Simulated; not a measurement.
# BaFeO3: parallel and opposed starts, part 2 of 2

Wanted: the moments of BaFeO3 and the energy of each order that was tried.

Plane-wave spin-polarised DFT; first run at PBEsol with U = 4.5 eV on Fe d; each input names its own settings.

So far, largest site moment (μB): step 2 (run 1 (ferro +)) 3.55; step 3 (run 2 (antiferro q=(1/2,1/2,1/2) +−)) 3.54.

## 4. Run 3 (antiferro q=(0,0,1/2) +−) (continued)

Level of this step: PBEsol with U = 4.5 eV on Fe d; plane-wave spin-polarised DFT, collinear, default PAW files, self-consistent single point.

Site moment by atom:

```
atom  site moment (μB)
 Ba1              0.00
 Ba2              0.00
 Fe3              3.52
 Fe4             -3.52
  O5              0.07
  O6             -0.07
  O7              0.07
  O8             -0.07
  O9              0.00
 O10              0.00
```

The run ends antiferromagnetic, with moments up to 3.52 μB, 13.0 meV an atom above the first run in free energy.

## 5. Order 4, typed as antiferro q=(0,1/2,1/2) +−

The shells start from the occupation matrices of the lowest run so far, in the hope that the orders share one orbital state.

This order needs a doubled cell of 10 atoms.

This run holds the same structure in another cell (b 3.952 → 7.903 Å, c 7.903 → 5.588 Å, α 90.0 → 45.0°).

input.yaml

```yaml
crystal:
  lattice:
    - [3.9515666733, 0.0, 0.0]
    - [0.0, 7.9031333466, 0.0]
    - [0.0, 3.9515666733, 3.9515666733]
  atoms:
    - { symbol: Ba, position: [0.0, 0.0, 0.0] }
    - { symbol: Ba, position: [0.0, 0.5, 0.0] }
    - { symbol: Fe, position: [0.5, 0.0, 0.5], spin: 4.0 }
    - { symbol: Fe, position: [0.5, 0.5, 0.5], spin: -4.0 }
    - { symbol: O, position: [0.0, 0.0, 0.5] }
    - { symbol: O, position: [0.0, 0.5, 0.5] }
    - { symbol: O, position: [0.5, 0.75, 0.5] }
    - { symbol: O, position: [0.5, 0.25, 0.5] }
    - { symbol: O, position: [0.5, 0.25, 0.0] }
    - { symbol: O, position: [0.5, 0.75, 0.0] }
magnetization:
  spin_polarized: true
kpoints:
  mp_grid: { grid: [8, 4, 8] }
hamiltonian:
  xc: pbesol
  hubbard:
    occupation_matrices:
      a1_more:
        matrix:
          - [0.9044, 0.0, 0.0, 0.0, 0.0]
          - [0.0, 0.9975, 0.0, 0.0, 0.0]
          - [0.0, 0.0, 0.9975, 0.0, 0.0]
          - [0.0, 0.0, 0.0, 0.9044, 0.0]
          - [0.0, 0.0, 0.0, 0.0, 0.9975]
      a1_less:
        matrix:
          - [0.2774, 0.0, 0.0, 0.0, 0.0]
          - [0.0, 0.1712, 0.0, 0.0, 0.0]
          - [0.0, 0.0, 0.1712, 0.0, 0.0]
          - [0.0, 0.0, 0.0, 0.2774, 0.0]
          - [0.0, 0.0, 0.0, 0.0, 0.1712]
    sites:
      - { site: 2, l: d, u_eff: 4.5, starting_ns: [{ spin: up, occupation_matrix: a1_more }, { spin: down, occupation_matrix: a1_less }] }
      - { site: 3, l: d, u_eff: 4.5, starting_ns: [{ spin: up, occupation_matrix: a1_less }, { spin: down, occupation_matrix: a1_more }] }
scf:
  occupations: { method: fermi_dirac, width: 0.1 }
  lower_state_search: "off"
checkpoint:
  write: ground.run
  compress: false
  write_wavefunctions: false
  write_every: 100000
```

Launch:

```
> dft run input.yaml --threads 4 --pin off --max-ram 15360MiB --backend cpu --events-out ev --progress --plain --runs-dir out
```

Numbers of over 12 decimals in the logs are rounded to 6 here.

Output:

```text
[...]
Crystal: 10 atoms, lattice volume = 123.406 Å³
Basis set: ecut = 420 eV, 2441 PW (Γ)
Bands: 58, of which v1, the nominal top of the filled ones, is band 44 counted from 1 (43 counted from 0)
Symmetry: 16 space group operations
[...]
k-points: 45 of 256
[...]
Starting moments: Σ|m| = 8 μB on 2 of 10 sites
[...]
Free energy (F): -23987.046399 eV
[...]
Internal energy: -23986.901327 eV  (E = F + TS)
E sigma→0 (E₀):  -23986.973863 eV
Entropy (-TS):   -0.145072 eV (-14.507 meV/atom)
Fermi energy:    10.469412 eV
[...]
--- Specified on-site occupations, and those of the state reported ---
  electrons in the specified blocks: 11.7394 specified, 11.7974 found
[...]
Occupation matrices written to <dir>
[key lines of the parts left out:]
SCF converged after 18 iterations
Magnetization: 0.0000 μB (44.0000 up, 44.0000 down)
```

Wall time 13 s (4 threads of Arm Neoverse V1, shared host); peak memory 0.87 GiB; 49 s of CPU time.

The run ends antiferromagnetic, with moments up to 3.52 μB, 24.4 meV an atom above the first run in free energy.

## 6. Energies of the orders

Lowest of the starts tried; no proof of the ground state. Ranking, by row:

```
                 typed order        final state  order kept  energy over the lowest (meV an atom)  energy (meV a magnetic atom)  largest moment (μB)  net moment (μB a cell)  atoms
                     ferro +      ferromagnetic         yes                                     0                             0                3.548                   4.099      5
    antiferro q=(0,0,1/2) +-  antiferromagnetic         yes                                 13.05                         65.23                 3.52                       0     10
  antiferro q=(0,1/2,1/2) +-  antiferromagnetic         yes                                 24.38                         121.9                3.516                       0     10
antiferro q=(1/2,1/2,1/2) +-  antiferromagnetic         yes                                  43.1                         215.5                3.535                       0     10
```

## 7. Do the couplings give these energies?

Couplings from a run on the lowest state (constrained moments), for some of the shells:

```
 pair  distance (Å)  mean J (meV)  range within the shell (meV)
Fe–Fe          3.95          16.9                             0
Fe–Fe          5.59        -0.989                             0
Fe–Fe          6.84       0.00654                             0
Fe–Fe          7.90          1.25                             0
Fe–Fe          8.84       -0.0803                             0
Fe–Fe          9.68        0.0226                             0
```

With E = −Σ J e·e over ordered pairs, summed pair by pair out to 11.18 Å, the orders cost (meV a magnetic atom):

```
                 typed order  self-consistent  from the couplings
                     ferro +              0.0                 0.0
    antiferro q=(0,0,1/2) +-             65.2                51.4
  antiferro q=(0,1/2,1/2) +-            121.9               117.7
antiferro q=(1/2,1/2,1/2) +-            215.5               199.2
```

## 8. Results

```json
{"lowest state found": "ferromagnetic (typed ferro +)", "largest site moment in that state": "3.55 μB", "net moment a cell in that state": "4.1 μB", "next state": "antiferromagnetic, 65.2 meV a magnetic atom higher"}
```

In words: Of the runs that finished, the ferromagnetic state from the start «ferro +» lies lowest, with moments up to 3.55 μB, 65 meV a magnetic atom below the next, an antiferromagnetic state. The moments on Fe change by no more than 1 % between the orders, so they keep their size. The couplings rank the orders as the self-consistent runs do; the largest miss is 16.3 meV, on an order at 216 meV.

Caveats: Only free energies at a smearing of 0.1 eV are compared; with states at the Fermi level the differences shift at zero width. Only the starts of this study were tried, which is no proof of the ground state: further patterns and wavevectors are not in the ranking. The cell is a computed entry of a database, at its computed volume; whether it is the phase that this substance takes at low temperature was not checked, so the results belong to this structure alone. This state has no gap, for one spin at least. Whether the real crystal is a metal was not checked: correlation or a distortion that this level or cell lacks can open a gap in such compounds, and a U can create order in a metal.

[Logs and program files are shortened in this print: banners, set-up blocks, solver, clock and traceback lines can be left out without a mark of their own.]

[Logs are printed without paths, hosts, clocks, repeated set-up lines and the standing remarks that a program may print on its own settings, such as how far it seeks lower states.]

[Hosts, paths, dates, database ids (printed as entryN), source tags and the programs' standing remarks are cut or masked in the printed files.]

[Where a cell is said to come from a database of computed structures, the database is the Materials Project.]
